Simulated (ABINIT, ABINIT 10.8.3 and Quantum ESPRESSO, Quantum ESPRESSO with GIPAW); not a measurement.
# MgSe in space group Fm-3m: GIPAW and the converse approach side by side

Aim: the absolute shielding of each site of MgSe in space group Fm-3m by linear response (GIPAW) and by the converse method, at several levels.

Program: ABINIT 10.8.3 and Quantum ESPRESSO with GIPAW. Level of theory: DFT, plane-wave PAW; levels as the steps name them. Results are calculated unless marked as measured.

The database entry behind the starting cell differs from later determinations by our own check (0.1 to 0.3 % short, probably kX units), so it need not match the best structure at ambient conditions.

**1. The starting structure**

The structure is cubic, space group Fm-3m (No. 225). Conventional cell: a = 5.451 Å, b = 5.451 Å, c = 5.451 Å, α = 90.00°, β = 90.00°, γ = 90.00°. Nearest to Se lie 6 Mg at 2.73 Å. Mg has 6 Se at 2.73 Å nearest. Farther neighbours and most contacts between anions are not listed.

**2. GIPAW: ground state**

The first road is linear response to a uniform field, which keeps the symmetry and yields every site at once.

A patched development version of Quantum ESPRESSO; PAW files made with ld1.x from the pslibrary 1.0.0 recipes.

scf.in

```
&control
  calculation = 'scf'
  prefix = 'x'
  outdir = './tmp/'
  pseudo_dir = './'
/
&system
  ibrav = 0
  nat = 2
  ntyp = 2
  ecutwfc = 65
  ecutrho = 390
  nbnd = 15
/
&electrons
  conv_thr = 1.0d-10
  mixing_beta = 0.7
  electron_maxstep = 100
/
ATOMIC_SPECIES
  Se 78.971 Se.pbe-dn-kjpaw_psl.1.0.0-gipaw.UPF
  Mg 24.305 Mg.pbe-spnl-kjpaw_psl.1.0.0-gipaw.UPF
CELL_PARAMETERS angstrom
  0.00000000 2.72550000 2.72550000
  2.72550000 0.00000000 2.72550000
  2.72550000 2.72550000 0.00000000
ATOMIC_POSITIONS crystal
  Se 0.50000000 0.50000000 0.50000000
  Mg 0.00000000 0.00000000 0.00000000
K_POINTS automatic
  8 8 8 0 0 0
```

Launch:

```bash
$ mpirun -np 4 pw.x -nk 4 -in scf.in > scf.out
```

Numbers of over 12 decimals in the logs are rounded to 6 here.

What it wrote:

```text
using ibrav=0 with symmetry is DISCOURAGED, use correct ibrav instead

     bravais-lattice index     =            0
     lattice parameter (alat)  =       7.2838  a.u.
     unit-cell volume          =     273.2531 (a.u.)^3
     number of atoms/cell      =            2
     number of atomic types    =            2
     number of electrons       =        26.00
     number of Kohn-Sham states=           15
     kinetic-energy cutoff     =      65.0000  Ry
     charge density cutoff     =     390.0000  Ry
     scf convergence threshold =      1.0E-10
     mixing beta               =       0.7000
     number of iterations used =            8  plain     mixing
     Exchange-correlation= SLA-PW-PBX-PBC
                           (   1   4   3   4   0   0   0)
[...]
Se               16.00    78.97100     Se( 1.00)
     Mg               10.00    24.30500     Mg( 1.00)

     48 Sym. Ops., with inversion, found
[...]
number of k points=    29
[...]
Dense  grid:    35629 G-vectors     FFT dimensions: (  45,  45,  45)

     Smooth grid:    19339 G-vectors     FFT dimensions: (  40,  40,  40)

     Check: negative core charge=   -0.000014

     Initial potential from superposition of free atoms

     starting charge      25.9990, renormalised to      26.0000
     Starting wfcs are   14 atomic +    1 random wfcs

     Self-consistent Calculation

     iteration #  1     ecut=    65.00 Ry     beta= 0.70
     Davidson diagonalization with overlap
     ethr =  1.00E-02,  avg # of iterations =  4.8

     Threshold (ethr) on eigenvalues was too large:
     Diagonalizing with lowered threshold

     Davidson diagonalization with overlap
     ethr =  2.64E-04,  avg # of iterations =  3.4

     total energy              =    -543.36507797 Ry
     estimated scf accuracy    <       0.06704279 Ry

     iteration #  2     ecut=    65.00 Ry     beta= 0.70
     Davidson diagonalization with overlap
     ethr =  2.58E-04,  avg # of iterations =  2.1

     total energy              =    -543.38025893 Ry
     estimated scf accuracy    <       0.00945287 Ry

     iteration #  3     ecut=    65.00 Ry     beta= 0.70
[...]
total energy              =    -543.38258156 Ry
     estimated scf accuracy    <       0.00025855 Ry

[...]
total energy              =    -543.38264034 Ry
[...]
total energy              =    -543.38264190 Ry
[...]
total energy              =    -543.38264199 Ry
[...]
iteration #  7     ecut=    65.00 Ry     beta= 0.70
     Davidson diagonalization with overlap
     ethr =  1.08E-11,  avg # of iterations =  4.7

     total energy              =    -543.38264200 Ry
     estimated scf accuracy    <          3.3E-10 Ry

     iteration #  8     ecut=    65.00 Ry     beta= 0.70
     Davidson diagonalization with overlap
     ethr =  1.28E-12,  avg # of iterations =  2.3

     The highest empty levels of an scf can be off by 1 eV or more

     End of self-consistent calculation
     [one-electron energies left out]

     highest occupied, lowest unoccupied level (ev):     7.2916    9.1185

!    total energy              =    -543.38264200 Ry
     total all-electron energy =     -5261.025909 Ry
     estimated scf accuracy    <          2.9E-11 Ry

     The total energy is the sum of the following terms:
     one-electron contribution =    -302.45144382 Ry
     hartree contribution      =     153.42546751 Ry
     xc contribution           =     -46.17218048 Ry
     ewald contribution        =    -192.30610706 Ry
     one-center paw contrib.   =    -155.87837815 Ry

     convergence has been achieved in   8 iterations
[...]
JOB DONE.
```

Elapsed: 8.3 s, on 4 MPI ranks of Arm Neoverse V1, shared host; peak memory 0.43 GiB; 33 s of CPU time.

**3. GIPAW: response**

nmr.in

```
&inputgipaw
  job = 'nmr'
  prefix = 'x'
  tmp_dir = './tmp/'
  restart_mode = 'from_scratch'
  verbosity = 'low'
  q_gipaw = 0.01
  spline_ps = .true.
  conv_threshold = 1.0d-11
  use_nmr_macroscopic_shape = .false.
  pawproj(1) = .true.
  pawproj(2) = .true.
/
```

Launch:

```bash
$ mpirun -np 4 gipaw.x -in nmr.in > nmr.out
```

What it wrote:

```text
[banner, memory and clock lines left out]
[a note of our patched build left out]

     Parallelizing q-star over 1 images

     IMPORTANT: XC functional enforced from input :
     Exchange-correlation= PBE
                           (   1   4   3   4   0   0   0)
     Any further DFT definition will be discarded
     Please, verify this is what you really want

     Check: negative core charge=   -0.000014
[...]
alpha_pv=    150.6738 eV

     spline_ps is .false., expect some extrapolation errors

     q-space interpolation up to    78.00 Rydberg

     GIPAW job: nmr
     NMR macroscopic correction: no
[...]
Computing the magnetic susceptibility     isolve=0    ethr=  0.1000E-10
     Starting from scratch
     k-point #    1 of    29      pool #  1    cpu time:       0.7
[...]
End of magnetic susceptibility calculation

     f-sum rule (1st term):
           -14.8928          0.0000          0.0000
             0.0000        -14.8928         -0.0000
             0.0000         -0.0000        -14.8928

     f-sum rule (2nd term):
            -0.1470          0.0000          0.0000
             0.0000         -0.1470          0.0000
             0.0000          0.0000         -0.1470

     f-sum rule (should be   -15.0159):
           -15.0398          0.0000          0.0000
             0.0000        -15.0398         -0.0000
             0.0000         -0.0000        -15.0398

[... susceptibilities left out ...]
     Contributions to the NMR chemical shifts: -------------------------------

     Macroscopic shape contribution in ppm:                    0.00
             0.0000          0.0000          0.0000
             0.0000          0.0000          0.0000
             0.0000          0.0000          0.0000

     Core contribution in ppm:

     Atom  1  Se  pos: (  0.707107  0.707107  0.707107)  core sigma:        2630.94
     Atom  2  Mg  pos: (  0.000000  0.000000  0.000000)  core sigma:         412.82

     Bare contribution in ppm:

     Atom  1  Se  pos: (  0.707107  0.707107  0.707107)  bare sigma:          68.99
[...]
Atom  2  Mg  pos: (  0.000000  0.000000  0.000000)  bare sigma:          95.84
[...]
Diamagnetic contribution in ppm:

     Atom  1  Se  pos: (  0.707107  0.707107  0.707107)  dia sigma:         317.97
[...]
Atom  2  Mg  pos: (  0.000000  0.000000  0.000000)  dia sigma:         168.69
[...]
Paramagnetic contribution in ppm:

     Atom  1  Se  pos: (  0.707107  0.707107  0.707107)  para sigma:        -372.56
[...]
Atom  2  Mg  pos: (  0.000000  0.000000  0.000000)  para sigma:         248.62
[...]
Paramagnetic US occ-occ contribution in ppm:

     Atom  1  Se  pos: (  0.707107  0.707107  0.707107)  para_oo sigma:          -4.45
[...]
Atom  2  Mg  pos: (  0.000000  0.000000  0.000000)  para_oo sigma:          -0.45
[...]
Paramagnetic US L_R Q_R contribution in ppm:

     Atom  1  Se  pos: (  0.707107  0.707107  0.707107)  para_lq sigma:        -899.63
[...]
Atom  2  Mg  pos: (  0.000000  0.000000  0.000000)  para_lq sigma:        -357.87
[...]
Total NMR chemical shifts in ppm: ---------------------------------------
     (adopting the Simpson convention for anisotropy and asymmetry)-----------

     Atom  1  Se  pos: (  0.707107  0.707107  0.707107)  Total sigma:        1741.26
[...]
Se      1    anisotropy:      0.00    eta:    0.0000
[...]
Atom  2  Mg  pos: (  0.000000  0.000000  0.000000)  Total sigma:         567.64
[...]
Mg      2    anisotropy:      0.00    eta:    0.0000
[...]
```

Elapsed: 2.2 min, on 4 MPI ranks; peak memory 0.29 GiB.

**4. Converse method: dipole on Se1; PBE, zora 0, 18 Ha, 4×4×4 (4 shifts)**

A nuclear dipole of one atomic unit is put on one atom. The ground state with the dipole is followed by the k-derivatives of the wave functions, and the induced orbital moment, with its sign turned, is the shielding tensor applied to the dipole's direction; the site's symmetry gives the rest. The dipole breaks time reversal, so the whole zone is sampled. JTH 2.0 datasets hold the cores' Lamb term.

run.abi

```
ndtset 2
acell 3*1.0 Angstrom
rprim
  0.00000000 2.72550000 2.72550000
  2.72550000 0.00000000 2.72550000
  2.72550000 2.72550000 0.00000000
natom 2
ntypat 2
znucl 34 12
typat 1 2
xred
  0.50000000 0.50000000 0.50000000
  0.00000000 0.00000000 0.00000000
pseudos "Se_PBE_JTH.xml, Mg_PBE_JTH.xml"
ecut 18
pawecutdg 36
pawovlp -1
kptopt 3
ngkpt 4 4 4
nshiftk 4
shiftk 0.5 0.5 0.5  0.5 0 0  0 0.5 0  0 0 0.5
nband 8
occopt 1
nsym 1
symmorphi 0
istwfk *1
chkprim 0
chksymbreak 0
chksymtnons 0
optforces 0
optstress 0
pawcpxocc 2
usexcnhat 0
paral_atom 0
paral_kgb 0
prtden 0
prteig 0
prtebands 0
prtgsr 0
natnd 1
iatnd 1
atndlist 1 0 0
tolvrs1 1d-11
nstep1 50
rfddk2 1
rfdir2 1 1 1
iscf2 -3
getwfk2 -1
orbmag2 2
tolwfr2 1d-18
nstep2 30
prtwf2 0
```

Launch:

```bash
$ abinit run.abi > log
```

What it wrote:

```text
DATASET    1 : space group P1 (#  1); Bravais aP (primitive triclinic)
[...]
Values of the parameters that define the memory need for DATASET  1.
     intxc =       0    ionmov =       0      iscf =      17    lmnmax =       8
     lnmax =       4     mgfft =      30  mpssoang =       2    mqgrid =    3001
     natom =       2  nloc_mem =       2    nspden =       1   nspinor =       1
    nsppol =       1      nsym =       1    n1xccc =       1    ntypat =       2
    occopt =       1   xclevel =       2
       mpw =        1002          nfft =       27000          nkpt =         256
 PAW method is used; the additional fine FFT grid is defined by:
   mgfftf=        40    nfftf =     64000
[...]
DATASET    2 : space group P1 (#  1); Bravais aP (primitive triclinic)
[...]
Values of the parameters that define the memory need for DATASET  2 (RF).
     intxc =       0      iscf =      -3    lmnmax =       8     lnmax =       4
     mgfft =      30  mpssoang =       2    mqgrid =    3001     natom =       2
  nloc_mem =       2    nspden =       1   nspinor =       1    nsppol =       1
      nsym =       1    n1xccc =       1    ntypat =       2    occopt =       1
   xclevel =       2
      nfft =       27000          nkpt =         256
[...]
acell      1.8897261259E+00  1.8897261259E+00  1.8897261259E+00 Bohr
              amu      7.89600000E+01  2.43050000E+01
         atndlist      1.0000000000E+00  0.0000000000E+00  0.0000000000E+00
[...]
ecut      1.80000000E+01 Hartree
           getwfk1          0
           getwfk2         -1
            iatnd        1    0
             iscf1         17
             iscf2         -3
              ixc     -101130
           jdtset        1    2
     [kpt list left out]
           kptopt           3
         kptrlatt        4   -4    4     -4    4    4     -4   -4    4
[...]
natnd           1
            natom           2
            nband           8
           ndtset           2
            ngfft          30      30      30
          ngfftdg          40      40      40
             nkpt         256
            nstep1         50
            nstep2         30
             nsym           1
           ntypat           2
        nucdipmom      1.0000000000E+00  0.0000000000E+00  0.0000000000E+00
[...]
occ      2.000000  2.000000  2.000000  2.000000  2.000000  2.000000
[...]
optforces           0
        optstress           0
           orbmag1          0
           orbmag2          2
        pawcpxocc           2
        pawecutdg      3.60000000E+01 Hartree
          pawovlp     -1.0000000000E+00
[...]
rfddk1          0
            rfddk2          1
            rprim      0.0000000000E+00  2.7255000000E+00  2.7255000000E+00
[...]
shiftk      5.00000000E-01  5.00000000E-01  5.00000000E-01
          spgroup           1
        symmorphi           0
           tolvrs1     1.00000000E-11
           tolvrs2     0.00000000E+00
           tolwfr1     0.00000000E+00
           tolwfr2     1.00000000E-18
            typat      1  2
        usexcnhat           0
           useylm           1
     [wtk list left out]
[...]
xred      5.0000000000E-01  5.0000000000E-01  5.0000000000E-01
[...]
znucl       34.00000   12.00000
[...]
dimensions: {natom: 2, nkpt: 256, mband: 8, nsppol: 1, nspinor: 1, nspden: 1, mpw: 1002, }
cutoff_energies: {ecut:  18.0, pawecutdg:  36.0, }
electrons: {nelect:   1.60000000E+01, charge:   0.00000000E+00, occopt:   1.00000000E+00, tsmear:   1.00000000E-02, }
[...]
Unit cell volume ucvol=  2.7325314E+02 bohr^3
[...]
Coarse grid specifications (used for wave-functions):
[...]
Fine grid specifications (used for densities):
[...]
6.84713054E+02                                ecore*ucvol(ha*bohr**3)
[...]
solver: {iscf: 17, nstep: 50, nline: 4, wfoptalg: 10, }
tolerances: {tolvrs: 1.00E-11, }
[...]
ETOT  1  -71.136749292121    -7.114E+01 9.760E+00 1.504E+00
 ETOT  2  -73.278117772115    -2.141E+00 7.010E-03 4.414E+00
 ETOT  3  -73.259924506038     1.819E-02 1.142E-04 2.181E+00
 ETOT  4  -73.253110126009     6.814E-03 1.356E-05 1.305E+00
 ETOT  5  -73.244092960392     9.017E-03 2.990E-04 8.659E-02
 ETOT  6  -73.243597039526     4.959E-04 1.760E-05 3.171E-03
 ETOT  7  -73.243605912733    -8.873E-06 1.634E-06 2.771E-03
 ETOT  8  -73.243586315484     1.960E-05 4.027E-07 9.747E-06
 ETOT  9  -73.243586445814    -1.303E-07 6.721E-09 1.287E-06
 ETOT 10  -73.243586438427     7.387E-09 3.263E-10 3.511E-08
 ETOT 11  -73.243586438480    -5.318E-11 2.858E-11 2.150E-09
 ETOT 12  -73.243586438484    -3.638E-12 1.341E-12 5.348E-10
 ETOT 13  -73.243586438479     4.491E-12 3.501E-13 1.026E-11
 ETOT 14  -73.243586438479     1.421E-14 1.870E-14 1.855E-12

 At SCF step   14       nres2   =  1.86E-12 < tolvrs=  1.00E-11 =>converged.
[...]
comment   : Summary of ground state results
[...]
f-sum rule ratio=    6.4588684121E-01
 Expectation of eigenvalue derivatives (hartree) for nkpt= 256  k points:
  (in case of degenerate eigenvalues, averaged derivative)
 [levels by k-point left out]

 Nine components of 2nd-order total energy (hartree) are
 1,2,3: 0th-order hamiltonian combined with 1st-order wavefunctions
     kin0=   2.49532336E+01 eigvalue=   1.28217914E+00  local=  -1.52790934E+01  nclr dpl0=  -2.70193025E-07
 4,5,6: 1st-order hamiltonian combined with 1st and 0th-order wfs
     kin1=  -2.30694536E+01  Hartree=   0.00000000E+00     xc=   0.00000000E+00  nclr dpl1=   5.59457101E-10
 7,8,9: eventually, occupation + non-local contributions
    edocc=   0.00000000E+00     enl0=   1.29650298E+00   enl1=  -4.02814797E+00
 10: eventually, PAW "on-site" Hxc contribution: epaw1=   0.00000000E+00
 1-10 gives the relaxation energy (to be shifted if some occ is /=2.0)
   erelax=  -1.48447795E+01
 11 Contribution from 1st-order change of wavefunctions overlap
 eovl1 =  -1.29597872E+00
  No Ewald or frozen-wf contrib.: the relaxation energy is the total one
 2DEtotal=   -0.1484477952E+02 Ha. Also 2DEtotal=   -0.403947029385E+03 eV
    (  non-var. 2DEtotal :   -1.4844779481E+01 Ha)
[...]
symkpt : not enough symmetry to change the number of k points.

 Initialisation of the first-order wave-functions :
  ireadwf=   0
[...]
solver: {iscf: -3, nstep: 30, nline: 4, wfoptalg: 10, }
tolerances: {tolwfr: 1.00E-18, }
[...]
At SCF step   13   max residual=  9.91E-19 < tolwfr=  1.00E-18 =>converged.
[...]
----iterations are completed or convergence reached----
[...]
f-sum rule ratio=    6.4588684405E-01
 Expectation of eigenvalue derivatives (hartree) for nkpt= 256  k points:
  (in case of degenerate eigenvalues, averaged derivative)
 [levels by k-point left out]

 Nine components of 2nd-order total energy (hartree) are
 1,2,3: 0th-order hamiltonian combined with 1st-order wavefunctions
     kin0=   2.49532339E+01 eigvalue=   1.28217908E+00  local=  -1.52790936E+01  nclr dpl0=  -2.70193021E-07
 4,5,6: 1st-order hamiltonian combined with 1st and 0th-order wfs
     kin1=  -2.30694537E+01  Hartree=   0.00000000E+00     xc=   0.00000000E+00  nclr dpl1=   5.59456976E-10
 7,8,9: eventually, occupation + non-local contributions
    edocc=   0.00000000E+00     enl0=   1.29650300E+00   enl1=  -4.02814797E+00
 10: eventually, PAW "on-site" Hxc contribution: epaw1=   0.00000000E+00
 1-10 gives the relaxation energy (to be shifted if some occ is /=2.0)
   erelax=  -1.48447796E+01
 11 Contribution from 1st-order change of wavefunctions overlap
 eovl1 =  -1.29597872E+00
  No Ewald or frozen-wf contrib.: the relaxation energy is the total one
 2DEtotal=   -0.1484477958E+02 Ha. Also 2DEtotal=   -0.403947030826E+03 eV
    (  non-var. 2DEtotal :   -1.4844779535E+01 Ha)
[...]
symkpt : not enough symmetry to change the number of k points.

 Initialisation of the first-order wave-functions :
  ireadwf=   0
[...]
solver: {iscf: -3, nstep: 30, nline: 4, wfoptalg: 10, }
tolerances: {tolwfr: 1.00E-18, }
[...]
ETOT  4  -14.844779570333     -4.456E-07 4.239E-08 0.000E+00
 ETOT  5  -14.844779583026     -1.269E-08 2.899E-09 0.000E+00
 ETOT  6  -14.844779583590     -5.633E-10 1.210E-10 0.000E+00
 ETOT  7  -14.844779583616     -2.660E-11 9.625E-12 0.000E+00
 ETOT  8  -14.844779583618     -1.345E-12 4.215E-13 0.000E+00
 ETOT  9  -14.844779583618     -1.172E-13 3.547E-14 0.000E+00
 ETOT 10  -14.844779583618      9.059E-14 1.566E-15 0.000E+00
 ETOT 11  -14.844779583618     -4.441E-14 1.341E-16 0.000E+00
 ETOT 12  -14.844779583618     -3.375E-14 5.920E-18 0.000E+00
 ETOT 13  -14.844779583618      0.000E+00 9.912E-19 0.000E+00

 At SCF step   13   max residual=  9.91E-19 < tolwfr=  1.00E-18 =>converged.
[...]
----iterations are completed or convergence reached----
[...]
f-sum rule ratio=    6.4588684446E-01
 Expectation of eigenvalue derivatives (hartree) for nkpt= 256  k points:
  (in case of degenerate eigenvalues, averaged derivative)
 [levels by k-point left out]

 Nine components of 2nd-order total energy (hartree) are
 1,2,3: 0th-order hamiltonian combined with 1st-order wavefunctions
     kin0=   2.49532339E+01 eigvalue=   1.28217907E+00  local=  -1.52790936E+01  nclr dpl0=  -2.70193024E-07
 4,5,6: 1st-order hamiltonian combined with 1st and 0th-order wfs
     kin1=  -2.30694537E+01  Hartree=   0.00000000E+00     xc=   0.00000000E+00  nclr dpl1=   5.59457193E-10
 7,8,9: eventually, occupation + non-local contributions
    edocc=   0.00000000E+00     enl0=   1.29650300E+00   enl1=  -4.02814797E+00
 10: eventually, PAW "on-site" Hxc contribution: epaw1=   0.00000000E+00
 1-10 gives the relaxation energy (to be shifted if some occ is /=2.0)
   erelax=  -1.48447796E+01
 11 Contribution from 1st-order change of wavefunctions overlap
 eovl1 =  -1.29597872E+00
  No Ewald or frozen-wf contrib.: the relaxation energy is the total one
 2DEtotal=   -0.1484477958E+02 Ha. Also 2DEtotal=   -0.403947030986E+03 eV
    (  non-var. 2DEtotal :   -1.4844779540E+01 Ha)
[...]
Orbital magnetic moment computed with DFPT derivative wavefunctions

 Orbital magnetic moment, Cartesian directions :
 -1.83335219E-03 -9.77956076E-10 -5.76619312E-10

 Chern vector, Cartesian directions :
 -2.22941459E-06  5.62052626E-11  5.56726052E-11

 Orbital magnetic moment, term-by-term breakdown :
     rho(1) CC :   4.72030105E-04 -7.61930613E-10 -6.56701828E-10
    rho(1) VV1 :  -8.01239628E-05  8.00806695E-11 -9.25838289E-11
    rho(1) VV2 :   4.63269094E-06 -1.00833153E-10 -6.49214416E-11
     rho(0) NL :   1.08445480E-03 -1.44746208E-10  1.63230324E-12
   <L_R> terms :  -3.28986022E-04 -5.05262346E-11  2.35955399E-10
 <A0.An> terms :   6.11859587E-06 -5.35494428E-16  8.44021598E-17
    Lamb terms :  -2.99147839E-03  0.00000000E+00  0.00000000E+00
 Chern vector, term-by-term breakdown :
  Ch CC :  -2.61460681E-06  5.64931362E-11  5.56470277E-11
 Ch vv1 :   3.85192229E-07 -2.87873546E-13  2.55774685E-14
 Ch vv2 :  -1.03232140E-21 -1.21240629E-20  1.17123120E-20
[...]
---- first-order wavefunction calculations are completed ----

 respfn : d/dk was computed, but no 2DTE, so no DDB output.

== END DATASET(S) ==

[key lines of the parts left out:]
Total energy DC (eV): -7.15800069487494E+04
```

Along the dipole the shielding is 1833.4 ppm. The Chern vector, which should vanish, has length 2.2e-06. In mesh series on salts like this, lengths over 2.5e-7 went with errors from several ppm on light ions to many hundreds on heavy ones, so the run counts as not converged.

(Continued in part 2 of 2.)

[Banner, clock, file and dataset-listing lines were taken out of the logs.]

[Logs are printed without paths, hosts, clocks, repeated set-up lines and the standing remarks that a program may print on its own settings, such as how far it seeks lower states.]

[Hosts, paths, dates, database ids (printed as entryN), source tags and the programs' standing remarks are cut or masked in the printed files.]

[This study's Quantum ESPRESSO runs used a patched development version (8.0dev).]
